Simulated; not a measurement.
# Tl_Al in AlN (P6_3mc), charge −2, part 2 of 2

One charge state (−2) of a substitutional impurity in AlN (P6_3mc), run in a cell of 72 host atoms with 1 Al taken out and 1 Tl put in.

Plane-wave PAW DFT, r2SCAN; relaxation and single points of a defect supercell at fixed charge in a uniform background.

So far: The starting structure; Relaxing the atoms, r2SCAN.

### 2. Relaxing the atoms, r2SCAN (continued)

Level of this step: plane-wave PAW DFT, r2SCAN; relaxation of all atoms of a defect supercell at fixed charge in a uniform background; PAW set soft_1.

The steps of the relaxation:

| step | energy less that of the first step (eV) | largest force component (eV/Å) |
| --- | --- | --- |
| 1 | 0.0000 | 7.9111 |
| 2 | -4.9077 | 4.2033 |
| 3 | -7.6732 | 2.9072 |
| 4 | -8.4810 | 1.1431 |
| 5 | -8.7774 | 0.5976 |
| 6 | -8.8722 | 0.4201 |
| 7 | -8.8920 | 0.2901 |
| 8 | -8.8954 | 0.0385 |
| 9 | -8.8954 | 0.0384 |
| 10 | -8.8950 | 0.0509 |
| 11 | -8.8961 | 0.0062 |

Relaxation step 10 was tried and not accepted.

The atoms that moved most (Å, from the sites as typed, ahead of the random displacement, the mean shift of all atoms taken out):

| atom | dx | dy | dz | length |
| --- | --- | --- | --- | --- |
| N40 | 0.003 | -0.001 | 0.890 | 0.890 |
| N11 | -0.269 | -0.158 | -0.218 | 0.380 |
| N43 | 0.003 | 0.311 | -0.217 | 0.379 |
| N35 | 0.245 | -0.141 | -0.208 | 0.351 |
| Al38 | 0.001 | 0.000 | -0.215 | 0.215 |
| N15 | -0.117 | -0.064 | 0.113 | 0.175 |
| N47 | -0.003 | 0.133 | 0.113 | 0.175 |
| N39 | 0.113 | -0.065 | 0.113 | 0.172 |

The largest force component ends at 0.0062 eV/Å, within the tolerance of 0.02 eV/Å. The energy fell by 8.90 eV, counted from the randomly displaced start.

Neighbours of Tl34 at the end:

| atom | distance (Å) |
| --- | --- |
| N35 | 2.304 |
| N11 | 2.313 |
| N43 | 2.313 |
| N40 | 2.621 |
| Al13 | 3.031 |
| Al45 | 3.031 |
| Al37 | 3.046 |
| Al42 | 3.094 |
| Al10 | 3.094 |
| Al2 | 3.108 |
| Al66 | 3.110 |
| Al26 | 3.118 |
| Al58 | 3.118 |

### 3. Levels and charges at this geometry

Defect states can disperse in a cell of this size, so the energy is taken again at a 2×2×2 shifted mesh, on the relaxed structure. This run also reports how far each state near the gap is spread.

The sampling is now a 2×2×2 shifted mesh.

qm2.point/input.yaml reads:

```yaml
crystal:
  checkpoint: "../qm2.relax.run"
  host: checkpoint
total_charge: -2
basis:
  ecutwfc: 500
  xc_grid: 2
hamiltonian:
  xc: r2scan
  pseudopotentials: { kind: paw, paw: { folder: soft_1 } }
kpoints:
  mp_grid: { grid: [2, 2, 2], shift: [0.5, 0.5, 0.5] }
scf:
  occupations: { method: fermi_dirac, width: 0.01 }
  max_iter: 60
output:
  forces: true
  eigenvalues: true
  charged_corrections:
    epsilon: [4.49, 4.49, 4.72]
    static_epsilon: [8.15, 8.15, 9.65]
    defect_position: [0.444444, 0.555556, 0.499602]
  eigenstates: { localisation: true }
  populations: true
checkpoint:
  read: "../qm2.relax.run"
  write: "../qm2.point.run"
  compress: false
  write_wavefunctions: false
  write_every: 100000
```

Launch:

```console
> dft run input.yaml --threads 4 --pin off --max-ram 15073MiB --backend cpu --events-out ev --progress --plain --runs-dir out
```

Numbers of over 12 decimals in the logs are rounded to 6 here.

Log:

```text
[...]
crystal.checkpoint: the structure is that of <dir>, a `relax` run, at its step 11: its result, under r2scan at a charge of -2 e; 72 atoms read, 0 with a starting moment; crystal.structure_sha256 for this input is
[...]
Crystal: 72 atoms, lattice volume = 748.907 Å³
Basis set: ecut = 500 eV, 18913 PW (Γ), exchange–correlation on 144×144×150 points (8 copies of the dense FFT grid, shifted against one another)
Bands: 222, of which v1, the nominal top of the filled ones, is band 150 counted from 1 (149 counted from 0)
Symmetry: 1 space group operations
[...]
k-points: 4 of 8 (time reversal used)
[...]
Stability of the state it starts from, as read at its close in the unpolarized treatment: not read negative (Ritz values of 1 − χ₀K, real part plus size of imaginary part, from 0.98 to 1.5, by its mixing steps under no symmetry)
[...]
SCF iter   7: F=-44317.437601 eV  HF=-44317.437601 eV  |F-HF|=5.33e-9  |Δ(HF+E_count)|=   1.94e-8  Δρ=1.36e-6  dr2=1.24e-8  dr2_τ=1.95e-9  ethr=3.33e-11  ⟨swp⟩=11.5  Hψ=3644  notcnv=0
SCF 1 converged in 7 iterations: F = -44317.437601 eV  dr2 = 1.24e-8
[...]
SCF converged after 7 iterations
Free energy (F): -44317.437601 eV
[...]
Internal energy: -44317.437601 eV  (E = F + TS)
E sigma→0 (E₀):  -44317.437601 eV
Fermi energy:    11.481453 eV
[...]
--- Forces (eV/Å), atoms counted from 1 ---
  atom   1  Al     0.01633754    -0.02470386    -0.03325918
  atom   2  Al    -0.04075698     0.02264876    -0.02073120
  [... 7 atoms left out ...]
  atom  10  Al    -0.02259949    -0.00025766    -0.02437806
  atom  11  N      0.03050608     0.03774044     0.00246476
  [... 14 atoms left out ...]
  atom  26  Al    -0.01112198     0.01243708    -0.02734747
  [... 7 atoms left out ...]
  atom  34  Tl     0.00250319     0.00183231     0.00978957
  atom  35  N      0.05906649    -0.03789294     0.02451733
  [... 4 atoms left out ...]
  atom  40  N     -0.04124870     0.02557989     0.07310527
  [... 1 atom left out ...]
  atom  42  Al    -0.00974417     0.01533869    -0.02399438
  atom  43  N     -0.02555315    -0.04339740     0.00491641
  [... 14 atoms left out ...]
  atom  58  Al    -0.01312762     0.00443052    -0.02639936
  [... 7 atoms left out ...]
  atom  66  Al    -0.04030697     0.02295059    -0.02146504
  [... 6 atoms left out ...]
  max |Σ_I F_I| component: 2.45e-2 eV/Å
[...]
F Makov-Payne    = n/a  (the rows are of the electrons' constant alone; dft place-levels tells what screens the charge)
[...]
--- Band table (eV) ---
[...]
[... further k-points left out ...]
--- Löwdin populations: 72 sites ---
  site symbol       q [e]
     0     Al      1.8761
     1     Al      1.8858
  [... 7 atoms left out ...]
     9     Al      1.8865
    10      N      6.0681
  [... 14 atoms left out ...]
    25     Al      1.8852
  [... 7 atoms left out ...]
    33     Tl     12.7140
    34      N      6.0658
  [... 4 atoms left out ...]
    39      N      6.1247
  [... 1 atom left out ...]
    41     Al      1.8865
    42      N      6.0681
  [... 14 atoms left out ...]
    57     Al      1.8852
  [... 7 atoms left out ...]
    65     Al      1.8857
  [... 6 atoms left out ...]
  spilling = 0.008471 (of n_electrons = 300.000000)
```

It took 82 s on 4 threads of Arm Neoverse V2, shared host; peak memory 4.1 GiB; 5.1 min of CPU time.

The column dr2 measures how far the density is from self-consistency, as an energy; F and HF (Harris–Foulkes) agree once it is small.

Under r2SCAN at a 2×2×2 shifted mesh the largest force component on this structure is 0.07 eV/Å.

States next to the filling edge at the first k-point, on the run's own zero (eigenstates.tsv). The participation number counts the atoms that a state is spread over, of 72; bands count from 0.

| spin | band | energy (eV) | occupation | participation | largest share on | share |
| --- | --- | --- | --- | --- | --- | --- |
| both | 144 | 7.035 | 2.00 | 11.9 | N40 | 0.19 |
| both | 145 | 7.067 | 2.00 | 15.1 | N36 | 0.19 |
| both | 146 | 7.214 | 2.00 | 13.1 | N11 | 0.18 |
| both | 147 | 7.476 | 2.00 | 11.1 | N40 | 0.25 |
| both | 148 | 7.573 | 2.00 | 7.8 | N35 | 0.29 |
| both | 149 | 10.290 | 2.00 | 7.7 | Tl34 | 0.25 |
| both | 150 | 12.731 | 0.00 | 25.7 | Tl34 | 0.13 |
| both | 151 | 12.921 | 0.00 | 24.8 | Tl34 | 0.14 |
| both | 152 | 13.224 | 0.00 | 61.6 | Al22 | 0.03 |
| both | 153 | 13.299 | 0.00 | 64.2 | Al45 | 0.03 |
| both | 154 | 13.396 | 0.00 | 61.5 | Al22 | 0.03 |

Under r2SCAN at the first k-point of a 2×2×2 shifted mesh, the highest filled state is spread over 8 of 72 atoms, and the lowest empty one, 2.44 eV above it, is spread over 26 of 72 atoms.

Löwdin populations of the atoms near the centre, and their excess over far atoms of the same element, which can also hold differences between inequivalent host sites (the log counts sites from 0):

| atom | distance from the centre (Å) | electrons | excess |
| --- | --- | --- | --- |
| Tl34 | 0.17 | 12.714 | - |
| N35 | 2.22 | 6.066 | -0.020 |
| N43 | 2.25 | 6.068 | -0.018 |
| N11 | 2.26 | 6.068 | -0.018 |
| N40 | 2.79 | 6.125 | 0.039 |
| Al58 | 3.10 | 1.885 | 0.008 |
| Al26 | 3.10 | 1.885 | 0.008 |
| Al42 | 3.10 | 1.886 | 0.010 |

From the caveats of place-levels on the r2SCAN run of this state at a 2×2×2 shifted mesh, each cut to its opening words:

- charge −2: it parts from the run that its charge is read beside by 2 carriers, of which the mean alone is read, by its potential at epsilon [4.49, 4.49, 4.72], taken for [...]
- charge −2: the far atoms show a dipole or second moment of the defect's charge, for which the correction takes or leaves out 0.061 eV: further moments aren't read, and [...]

### 4. What came out

```json
{"charge": "−2", "total moment": "none, the run has no spin polarisation", "energy gained in the first finished relaxation of this state as set up": "8.90 eV, from the randomly displaced start", "largest displacement from the ideal sites": "0.89 Å", "neighbours of Tl34": "N 2.30, N 2.31, N 2.31, N 2.62, Al 3.03, Al 3.03, Al 3.05 Å", "correction by place-levels, image charge and alignment (r2SCAN)": "0.31 eV", "move of Tl34 off its site": "0.17 Å", "highest filled state at the first k-point": "spread over 8 of 72 atoms", "lowest empty state at the first k-point": "2.44 eV above it, spread over 26 of 72 atoms"}
```

At charge −2 the cell relaxes by 8.90 eV from its start (a figure that depends in part on that start) in its first finished relaxation; after the last one (r2SCAN) atoms stand up to 0.89 Å from the ideal sites; at the first k-point the highest filled state is spread over 8 of 72 atoms and the lowest empty one lies 2.44 eV above it. place-levels (r2SCAN) holds charge −2 at 0 μB, and puts (−1/−2) at 4.15 eV (no change of the lowest state) above the valence top, with a gap of 4.88 eV. The energy fell by 8.896 eV from the randomly displaced start; against the sites as typed, N40 ends farthest off, by 0.89 Å, once the mean shift is taken out. Against a neutral run at the same places, place-levels reads the difference in charge as narrow (1.54 Å where it is widest against the cell, wide from 1.72 Å); the carrier so read can be that of either run. Keep in mind: r2SCAN makes the gap too small and tends to spread out bound carriers; spin–orbit coupling, which can matter with heavy atoms, is left out.

[Logs are printed without paths, hosts, clocks, repeated set-up lines and the standing remarks that a program may print on its own settings, such as how far it seeks lower states.]

[Hosts, paths, dates, database ids (printed as entryN), source tags and the programs' standing remarks are cut or masked in the printed files.]

[A defect's name tells the site on which it was built; relaxed atoms can leave that site.]

[For some hosts the program warned that the k-mesh of the response run may be too coarse for force constants and the static dielectric constant; such warnings are not shown here.]
